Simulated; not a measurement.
# CsYbF3 (Pm-3m): phonon inputs changed

Wanted: the effect of changed and faulty phonon settings on CsYbF3 (Pm-3m).

Program: an electronic-structure code. Level of theory: DFT PBEsol+U, scalar-relativistic, plane waves, PAW. Results are calculated unless marked as measured.

## (1) Starting point

Symmetry: Pm-3m, No. 221, cubic system. Conventional cell: a = 4.582 Å, b = 4.582 Å, c = 4.582 Å, α = 90.00°, β = 90.00°, γ = 90.00°. Cs has 12 F at 3.24 Å nearest. Yb has 6 F at 2.29 Å nearest. Nearest to F lie 2 Yb at 2.29 Å and 4 Cs at 3.24 Å. Farther neighbours and most contacts between anions are not listed.

## (2) Modes at Γ

The cell comes from relaxations at this level that are not shown. The zone centre comes first: it holds the modes that light can see, as far as symmetry allows. The response to a homogeneous field gives the Born charges and the dielectric tensor.

Input file input.yaml:

```yaml
crystal:
  lattice:
    - [4.5824617149, 0.0, 0.0]
    - [0.0, 4.5824617149, 0.0]
    - [0.0, 0.0, 4.5824617149]
  atoms:
    - { symbol: Cs, position: [0.0, 0.0, 0.0] }
    - { symbol: Yb, position: [0.5, 0.5, 0.5] }
    - { symbol: F, position: [0.0, 0.5, 0.5] }
    - { symbol: F, position: [0.5, 0.5, 0.0] }
    - { symbol: F, position: [0.5, 0.0, 0.5] }
kpoints:
  mp_grid: { grid: [8, 8, 8] }
hamiltonian:
  xc: pbesol
  hubbard: { sites: [{ species: Yb, l: f, u_eff: 6.0 }] }
scf:
  occupations: { method: fixed }
  convergence: { dr2_threshold: 1.0e-10 }
output:
  eigenvalues: true
phonons:
  method: dfpt
  dielectric: true
  rigid_motions: translations
```

The run is started by

```
$ dft run input.yaml --threads 4 --pin off --max-ram 14336MiB --backend cpu --events-out ev --progress --plain --runs-dir out
```

Numbers of over 12 decimals in the logs are rounded to 6 here.

Log:

```text
Cs: projections on atomic orbitals take those of the free atom [Kr 4d10] 5s2 5p6 6s1, of charge +0.00 (hamiltonian.pseudopotentials.projection_atoms); the dataset's partial waves leave at most 8.5e-6 of an orbital's norm unspanned inside its sphere
Yb: projections on atomic orbitals take those of the free atom [Kr 4d10] 4f14 5s2 5p6 5d0 6s2, of charge +0.00 (hamiltonian.pseudopotentials.projection_atoms); the dataset's partial waves leave at most 1.5e-4 of an orbital's norm unspanned inside its sphere
F: projections on atomic orbitals take those of the free atom [He] 2s2 2p5, of charge +0.00 (hamiltonian.pseudopotentials.projection_atoms); the dataset's partial waves leave at most 1.6e-8 of an orbital's norm unspanned inside its sphere
Engine: dft, aarch64-unknown-linux-gnu
Pseudopotentials: kind: paw
Pseudopotential: Cs, paw, valence charge 9, recommended cutoff 420 eV (normal), Cs.paw
Pseudopotential: Yb, paw, valence charge 24, recommended cutoff 420 eV (normal), Yb.paw
Pseudopotential: F, paw, valence charge 7, recommended cutoff 420 eV (normal), F.paw
Functional definition: PBEsol
  exchange = pbesol_x
  correlation = pbesol_c
Crystal: 5 atoms, lattice volume = 96.227 Å³
Basis set: ecut = 420 eV, 1863 PW (Γ), exchange–correlation on 64×64×64 points (8 copies of the dense FFT grid, shifted against one another)
Bands: 33, of which v1, the nominal top of the filled ones, is band 27 counted from 1 (26 counted from 0)
Symmetry: 48 space group operations
k-points: 170 of 512 (irreducible under 2 space group operations, time reversal used)
Non-local potential: Cs, projectors of the file, l = 0: 3, l = 1: 2, l = 2: 2, l = 3: 2
Non-local potential: Yb, projectors of the file, l = 0: 3, l = 1: 2, l = 2: 2, l = 3: 3
Non-local potential: F, projectors of the file, l = 0: 2, l = 1: 2, l = 2: 1
PAW form: soft (Blöchl's): semilocal exchange-correlation on the pseudo side does not see the compensation charge
PAW frozen core: Cs, regenerated for the run's functional, and the local potential with it (the file was generated under x = pbe(κ = 0.804, μ = 0.219515), c = pbe(β = 0.066725))
PAW frozen core: Yb, regenerated for the run's functional, and the local potential with it (the file was generated under x = pbe(κ = 0.804, μ = 0.219515), c = pbe(β = 0.066725))
PAW frozen core: F, regenerated for the run's functional, and the local potential with it (the file was generated under x = pbe(κ = 0.804, μ = 0.219515), c = pbe(β = 0.066725))
PAW one-centre angular grid: Cs, 194 points (default); XC on 64 Gauss nodes
PAW one-centre angular grid: Yb, 590 points (default); XC on 64 Gauss nodes
PAW one-centre angular grid: F, 110 points (default); XC on 64 Gauss nodes
Initial density: superposition of atomic densities (chi_scale 0.1, normalization cell, long waves kept (reshape's long-wave potential 0.00 eV rms))
Initial wavefunctions: pseudopotential atomic-orbital guess
Functional: x = pbesol(κ = 0.804, μ = 0.123457), c = pbesol(β = 0.046)
SCF iter   1: F=—  HF=-21673.978537 eV  |F-HF|=—  |Δ(HF+E_count)|=         —  Δρ=9.48e-2  dr2=7.63e0  ethr=3.10e-3  ⟨swp⟩=5.3  Hψ=21729  notcnv=0  defer=588
preconditioner: auto → Resta (q_TF=auto, 2.478 Å⁻¹)  ε∞=4.9  [insulator: Δε(μ)=3.380 eV  Ē_g=13.774 eV  n_scr=26 (ndim 8)  ℏωp=27.3 eV  f_vac=0.002  ε∞_Penn≈4.9]
SCF iter   2: F=—  HF=-21672.403253 eV  |F-HF|=—  |Δ(HF+E_count)|=    1.58e0  Δρ=3.16e-2  dr2=1.11e0  ethr=3.10e-3  ⟨swp⟩=3.9  Hψ=14515  notcnv=0  defer=487
SCF iter   3: F=—  HF=-21671.937755 eV  |F-HF|=—  |Δ(HF+E_count)|=   4.65e-1  Δρ=2.43e-2  dr2=7.71e-1  ethr=2.06e-3  ⟨swp⟩=3.1  Hψ=13403  notcnv=0  defer=609
SCF iter   4: F=—  HF=-21671.735425 eV  |F-HF|=—  |Δ(HF+E_count)|=   2.02e-1  Δρ=1.18e-2  dr2=2.19e-1  ethr=1.43e-3  ⟨swp⟩=2.5  Hψ=12087  notcnv=0  defer=606
SCF iter   5: F=—  HF=-21671.669493 eV  |F-HF|=—  |Δ(HF+E_count)|=   6.59e-2  Δρ=4.37e-3  dr2=2.68e-2  ethr=4.05e-4  ⟨swp⟩=3.0  Hψ=11481  notcnv=0  defer=640
SCF iter   6: F=—  HF=-21671.672155 eV  |F-HF|=—  |Δ(HF+E_count)|=   2.66e-3  Δρ=1.22e-3  dr2=1.23e-3  ethr=4.96e-5  ⟨swp⟩=3.1  Hψ=10646  notcnv=0  defer=660
SCF iter   7: F=—  HF=-21671.672338 eV  |F-HF|=—  |Δ(HF+E_count)|=   1.83e-4  Δρ=3.12e-4  dr2=8.63e-5  ethr=2.28e-6  ⟨swp⟩=2.1  Hψ=9416  notcnv=0  defer=659
SCF iter   8: F=—  HF=-21671.672401 eV  |F-HF|=—  |Δ(HF+E_count)|=   6.35e-5  Δρ=4.73e-5  dr2=2.16e-6  ethr=1.60e-7  ⟨swp⟩=2.0  Hψ=10151  notcnv=0  defer=649
SCF iter   9: F=—  HF=-21671.672401 eV  |F-HF|=—  |Δ(HF+E_count)|=   1.97e-7  Δρ=1.89e-5  dr2=4.69e-7  ethr=4.01e-9  ⟨swp⟩=3.0  Hψ=13183  notcnv=0  defer=401
SCF iter  10: F=—  HF=-21671.672402 eV  |F-HF|=—  |Δ(HF+E_count)|=   9.80e-8  Δρ=3.70e-6  dr2=3.00e-8  ethr=8.68e-10  ⟨swp⟩=2.0  Hψ=9286  notcnv=0  defer=403
[...]
SCF iter  12: F=—  HF=-21671.672402 eV  |F-HF|=—  |Δ(HF+E_count)|=   1.58e-9  Δρ=2.59e-7  dr2=5.61e-11  ethr=1.00e-12  ⟨swp⟩=14.4  Hψ=52104  notcnv=0
SCF iter  13: F=-21671.672402 eV  HF=-21671.672402 eV  |F-HF|=3.64e-12  |Δ(HF+E_count)|=  3.27e-11  Δρ=1.17e-7  dr2=8.03e-12  ethr=1.00e-12  ⟨swp⟩=7.2  Hψ=31161  notcnv=0
SCF 1 converged in 13 iterations: F = -21671.672402 eV  dr2 = 8.03e-12
  greatest PAW one-centre occupation: 0.996 electrons in one spin orbital (limit 2), on the Yb atom at site 1 (counted from 0), in its partial waves of l = 0
NSCF: frozen V_eff on 35 k-points
NSCF: frozen V_eff on 35 k-points
DFPT response loops at q = (0, 0, 0) (fractional): preconditioner auto → Resta (q_TF=auto, 2.478 Å⁻¹)  ε∞=5.9 (no band partly filled); β = 1.00, the filter's whole step (`scf.mixing.beta` (0.50) is not read by the response loops at its default; to damp them type it under 1.00, their step now; it binds the ground state too); Anderson in place of MSR1; while a model of the screening serves, it and β = 1 on shorter waves in the place of filter and β
DFPT response loops at Γ: preconditioner auto → Resta (q_TF=auto, 2.478 Å⁻¹)  ε∞=5.9 (no band partly filled); β = 1.00, the filter's whole step (`scf.mixing.beta` (0.50) is not read by the response loops at its default; to damp them type it under 1.00, their step now; it binds the ground state too); Broyden in place of MSR1
── the response to a field inside a basis, on 8×8×8 k-points: an SCF that follows is theirs, and a resumed run solves both again ──
Bands: 28, of which v1, the nominal top of the filled ones, is band 27 counted from 1 (26 counted from 0)
k-points: 20 of 512
Initial density: handed on by an earlier stage of this run
Initial wavefunctions: pseudopotential atomic-orbital guess (no wavefunctions were taken with the density)
Eigensolver: Dense (20 Hₖ)
SCF iter   1: F=—  HF=-21671.645541 eV  |F-HF|=—  |Δ(HF+E_count)|=         —  Δρ=4.43e-4  dr2=4.56e-5  ethr=1.00e-1
preconditioner: auto → Resta (q_TF=auto, 2.478 Å⁻¹)  ε∞=5.6  [insulator: Δε(μ)=1.939 eV  Ē_g=12.729 eV  n_scr=26 (ndim 8)  ℏωp=27.3 eV  f_vac=0.074  ε∞_Penn≈5.6]
SCF iter   2: F=—  HF=-21671.645533 eV  |F-HF|=—  |Δ(HF+E_count)|=   8.38e-6  Δρ=1.63e-4  dr2=1.64e-5  ethr=8.45e-8
SCF iter   3: F=—  HF=-21671.645532 eV  |F-HF|=—  |Δ(HF+E_count)|=   4.34e-7  Δρ=8.67e-5  dr2=2.68e-6  ethr=3.03e-8
SCF iter   4: F=—  HF=-21671.645532 eV  |F-HF|=—  |Δ(HF+E_count)|=   3.59e-7  Δρ=5.05e-5  dr2=1.37e-6  ethr=4.96e-9
SCF iter   5: F=—  HF=-21671.645531 eV  |F-HF|=—  |Δ(HF+E_count)|=   8.16e-7  Δρ=8.01e-6  dr2=4.26e-8  ethr=2.54e-9
SCF iter   6: F=—  HF=-21671.645531 eV  |F-HF|=—  |Δ(HF+E_count)|=   2.79e-8  Δρ=1.48e-6  dr2=3.72e-9  ethr=7.89e-11
SCF iter   7: F=—  HF=-21671.645531 eV  |F-HF|=—  |Δ(HF+E_count)|=  2.04e-10  Δρ=4.80e-7  dr2=5.31e-10  ethr=6.88e-12
SCF iter   8: F=-21671.645531 eV  HF=-21671.645531 eV  |F-HF|=1.82e-11  |Δ(HF+E_count)|=  2.44e-10  Δρ=1.85e-7  dr2=7.57e-11  ethr=1.00e-12
SCF 1 converged in 8 iterations: F = -21671.645531 eV  dr2 = 7.57e-11
DFPT response loops at Γ: preconditioner auto → Resta (q_TF=auto, 2.478 Å⁻¹)  ε∞=5.6 (no band partly filled); β = 1.00, the filter's whole step (`scf.mixing.beta` (0.50) is not read by the response loops at its default; to damp them type it under 1.00, their step now; it binds the ground state too); Broyden in place of MSR1
SCF converged after 13 iterations
Free energy (F): -21671.672402 eV
Harris-Foulkes:  -21671.672402 eV  (|F-HF|=3.64e-12)
Internal energy: -21671.672402 eV  (E = F + TS)
E sigma→0 (E₀):  -21671.672402 eV
Fermi energy:    8.555514 eV
--- Per-component energies (eV) ---
  E_band       = -108.993164
  E_kinetic    = 1115.017211
  E_local      = -9418.820403  (includes V_loc(G=0)·N_el)
  E_nonlocal   = 826.056167
  E_hartree    = 4083.152397
  E_xc         = -571.224002
  E_vxc        = -633.930977  (∫ρ·V_xc dr)
  E_hubbard    = 0.057178  (on-site DFT+U / exact-exchange correction)
  E_vhub       = -41.828355  (the Hubbard potential's part of the band-sum identity)
  E_paw        = -12811.903676  (= ΣΔE_a)
  E_vpaw       = -121.797633  (= ΣTr[D̂ρ^β])
  E_aug_tail   = 0.006093  (compensation charges beyond the density's cutoff)
  E_ewald      = -4895.414049
  E_core_change = 1.400682  (= ΣΔE_core)
  E_smearing   = -0.000000  (= −TS)
  E_closure    = 0.000000  (closes the sum)
  Σ components = -21671.672402   (vs F -21671.672402, Δ=0.00e0)
--- Band table (eV; the first three rows and the last of 170) ---
  k-point 0: bands = [... 23 lower, 8.4002, 8.5555, 8.5555, 8.5555, 10.2917, 11.7905, 11.7905, 12.6946, ... 2 higher]
  k-point 1: bands = [... 23 lower, 8.3995, 8.5289, 8.5481, 8.5481, 10.5430, 11.9081, 11.9949, 12.7765, ... 2 higher]
  k-point 2: bands = [... 23 lower, 8.3981, 8.4784, 8.5344, 8.5344, 11.1626, 12.2136, 12.5479, 13.0104, ... 2 higher]
  k-point 169: bands = [... 23 lower, 8.3010, 8.3553, 8.3553, 8.3553, 12.6060, 12.6060, 12.6060, 14.9385, ... 2 higher]
Occupation matrices written to <dir>
--- Phonons (Γ-DFPT): 4 representative perturbations + reference (Σ response iterations 28) ---
  k mesh reduced under 2 symmetry operations, with k and −k counted as one. Each operation leaves every solved perturbation unchanged. A smaller set is not considered because the run has a Hubbard term
  ASR residual: 8.474e-4 → 0.000e0 eV/Å²; symmetrization residual: 3.709e-8 eV/Å²
  ASR residual per site (eV/Å²): 2.19e-6 7.94e-4 8.47e-4 8.47e-4 8.47e-4
  Γ frequencies (cm⁻¹): 0.00 0.00 0.00 58.05 58.05 58.05 86.21 86.21 86.21 112.16 112.16 112.16 335.06 335.06 335.06
  ε∞ (high-frequency dielectric tensor):
        2.549088    -0.000000     0.000000
       -0.000000     2.549088     0.000000
        0.000000     0.000000     2.549088
  ε⁰ (static dielectric tensor: ions relaxed, cell fixed):
       14.239515    -0.000000     0.000000
       -0.000000    14.239515     0.000000
        0.000000     0.000000    14.239515
  ε⁰ − ε∞ (ionic part):
       11.690426    -0.000000     0.000000
       -0.000000    11.690426     0.000000
        0.000000     0.000000    11.690426
  softest optical mode at Γ: 58.05 cm⁻¹; the repairs (sum rule, projections) moved no ω² at Γ by more than (3.48 cm⁻¹)²
  Born effective charges Z* (e; rows j = field, columns β = displacement):
    site 0:
         1.36059   -0.00000    0.00000
        -0.00000    1.36059   -0.00000
        -0.00000    0.00000    1.36059
    site 1:
         2.46137   -0.00000    0.00000
         0.00000    2.46137   -0.00000
        -0.00000    0.00000    2.46137
    site 2:
        -1.81311    0.00000    0.00000
         0.00000   -1.00443    0.00000
        -0.00000    0.00000   -1.00443
    site 3:
        -1.00443    0.00000    0.00000
        -0.00000   -1.00443   -0.00000
        -0.00000    0.00000   -1.81311
    site 4:
        -1.00443   -0.00000    0.00000
        -0.00000   -1.81311    0.00000
         0.00000   -0.00000   -1.00443
  Z* charge neutrality: 2.002e-4 e pre-enforcement
  solved inside a basis spanned on kpoints, on 8×8×8 k-points, its susceptibility summed on 12×12×12: ε∞ is read to err by 5.2e-3, Z* by 2.5e-2 e (field_mesh: kpoints solves on kpoints); Z* is corrected for what the basis lacks
  optical modes at Γ without the LO–TO term, one row a degenerate level:
      ω (cm⁻¹)  modes    IR ((D/Å)²/amu)
         58.05      3             2.6143
         86.21      3             0.0000
        112.16      3             8.8892
        335.06      3            11.2105
  optical modes at Γ + LO–TO along q̂ = [1.0000, 0.0000, 0.0000]:
      ω (cm⁻¹)  modes    IR ((D/Å)²/amu)
         58.05      2             1.7428
         70.59      1             0.0343
         86.21      3             0.0000
        112.16      2             5.9261
        185.78      1             1.7233
        335.06      2             7.4737
        393.13      1             5.8138
  optical modes at Γ + LO–TO along q̂ = [0.0000, 1.0000, 0.0000]:
      ω (cm⁻¹)  modes    IR ((D/Å)²/amu)
         58.05      2             1.7428
         70.59      1             0.0343
         86.21      3             0.0000
        112.16      2             5.9261
        185.78      1             1.7233
        335.06      2             7.4737
        393.13      1             5.8138
  optical modes at Γ + LO–TO along q̂ = [0.0000, 0.0000, 1.0000]:
      ω (cm⁻¹)  modes    IR ((D/Å)²/amu)
         58.05      2             1.7428
         70.59      1             0.0343
         86.21      3             0.0000
        112.16      2             5.9261
        185.78      1             1.7233
        335.06      2             7.4737
        393.13      1             5.8138
```

Wall time 2 min (4 threads of Arm Neoverse V1, shared host); peak memory 2.9 GiB.

This step gave:

```
gap on the k-mesh                                       : 1.736 eV
volume per atom                                         : 19.25 Å³
sum-rule residual before enforcement                    : 8.47e-4 eV/Å²
miss of the charge sum rule                             : 2.00e-4 e
estimated error of the dielectric tensor                : 0.005235
estimated error of the Born charges                     : 0.02492 e
point group                                             : m-3m
highest optical mode at the zone centre (no LO-TO term) : 335.1 cm⁻¹
lowest optical zone-centre mode                         : 58.05 cm⁻¹
mean high-frequency dielectric constant                 : 2.549
largest Born charge (third of the trace)                : 2.461 e
mean static dielectric constant                         : 14.24
top of the zone-centre spectrum with the field          : 393.1 cm⁻¹
```

Without the LO-TO term. Patterns of degenerate modes are one choice out of their space. Modes at Γ, with each element's share of the kinetic energy:

| mode | frequency (cm⁻¹) | symmetry | Cs % | Yb % | F % |
| --- | --- | --- | --- | --- | --- |
| 1 | 0.0 | acoustic | 37 | 48 | 16 |
| 2 | 0.0 | acoustic | 37 | 48 | 16 |
| 3 | 0.0 | acoustic | 37 | 48 | 16 |
| 4 | 58.0 | T1u | 62 | 22 | 16 |
| 5 | 58.0 | T1u | 62 | 22 | 16 |
| 6 | 58.0 | T1u | 62 | 22 | 16 |
| 7 | 86.2 | T2u | 0 | 0 | 100 |
| 8 | 86.2 | T2u | 0 | 0 | 100 |
| 9 | 86.2 | T2u | 0 | 0 | 100 |
| 10 | 112.2 | T1u | 1 | 25 | 74 |
| 11 | 112.2 | T1u | 1 | 25 | 74 |
| 12 | 112.2 | T1u | 1 | 25 | 74 |
| 13 | 335.1 | T1u | 0 | 6 | 94 |
| 14 | 335.1 | T1u | 0 | 6 | 94 |
| 15 | 335.1 | T1u | 0 | 6 | 94 |

Displacements in mode 5 (58.0 cm⁻¹), the largest set to 1:
```
Cs1  1.00  0.15  0.31
Yb2 -0.52 -0.08 -0.16
F3  -0.55 -0.13 -0.27
F4  -0.87 -0.13 -0.17
F5  -0.87 -0.08 -0.27
```

Displacements in mode 8 (86.2 cm⁻¹), the largest set to 1:
```
Cs1  0.00  0.00  0.00
Yb2  0.00  0.00  0.00
F3   0.00 -0.06 -1.00
F4   0.05  0.06  0.00
F5  -0.05  0.00  1.00
```

Before it was imposed, the acoustic sum rule was missed by 8.5e-4 eV/Å² and the charge sum rule by 2.0e-4 e. Small misses are needed for a sound result but don't prove that mesh and cutoff are converged. The lowest optical mode is real, 58.0 cm⁻¹.

(Continued in part 2 of 3.)

[Logs are printed without paths, hosts, clocks, repeated set-up lines and the standing remarks that a program may print on its own settings, such as how far it seeks lower states.]

[Hosts, paths, dates, database ids (printed as entryN), source tags and the programs' standing remarks are cut or masked in the printed files.]
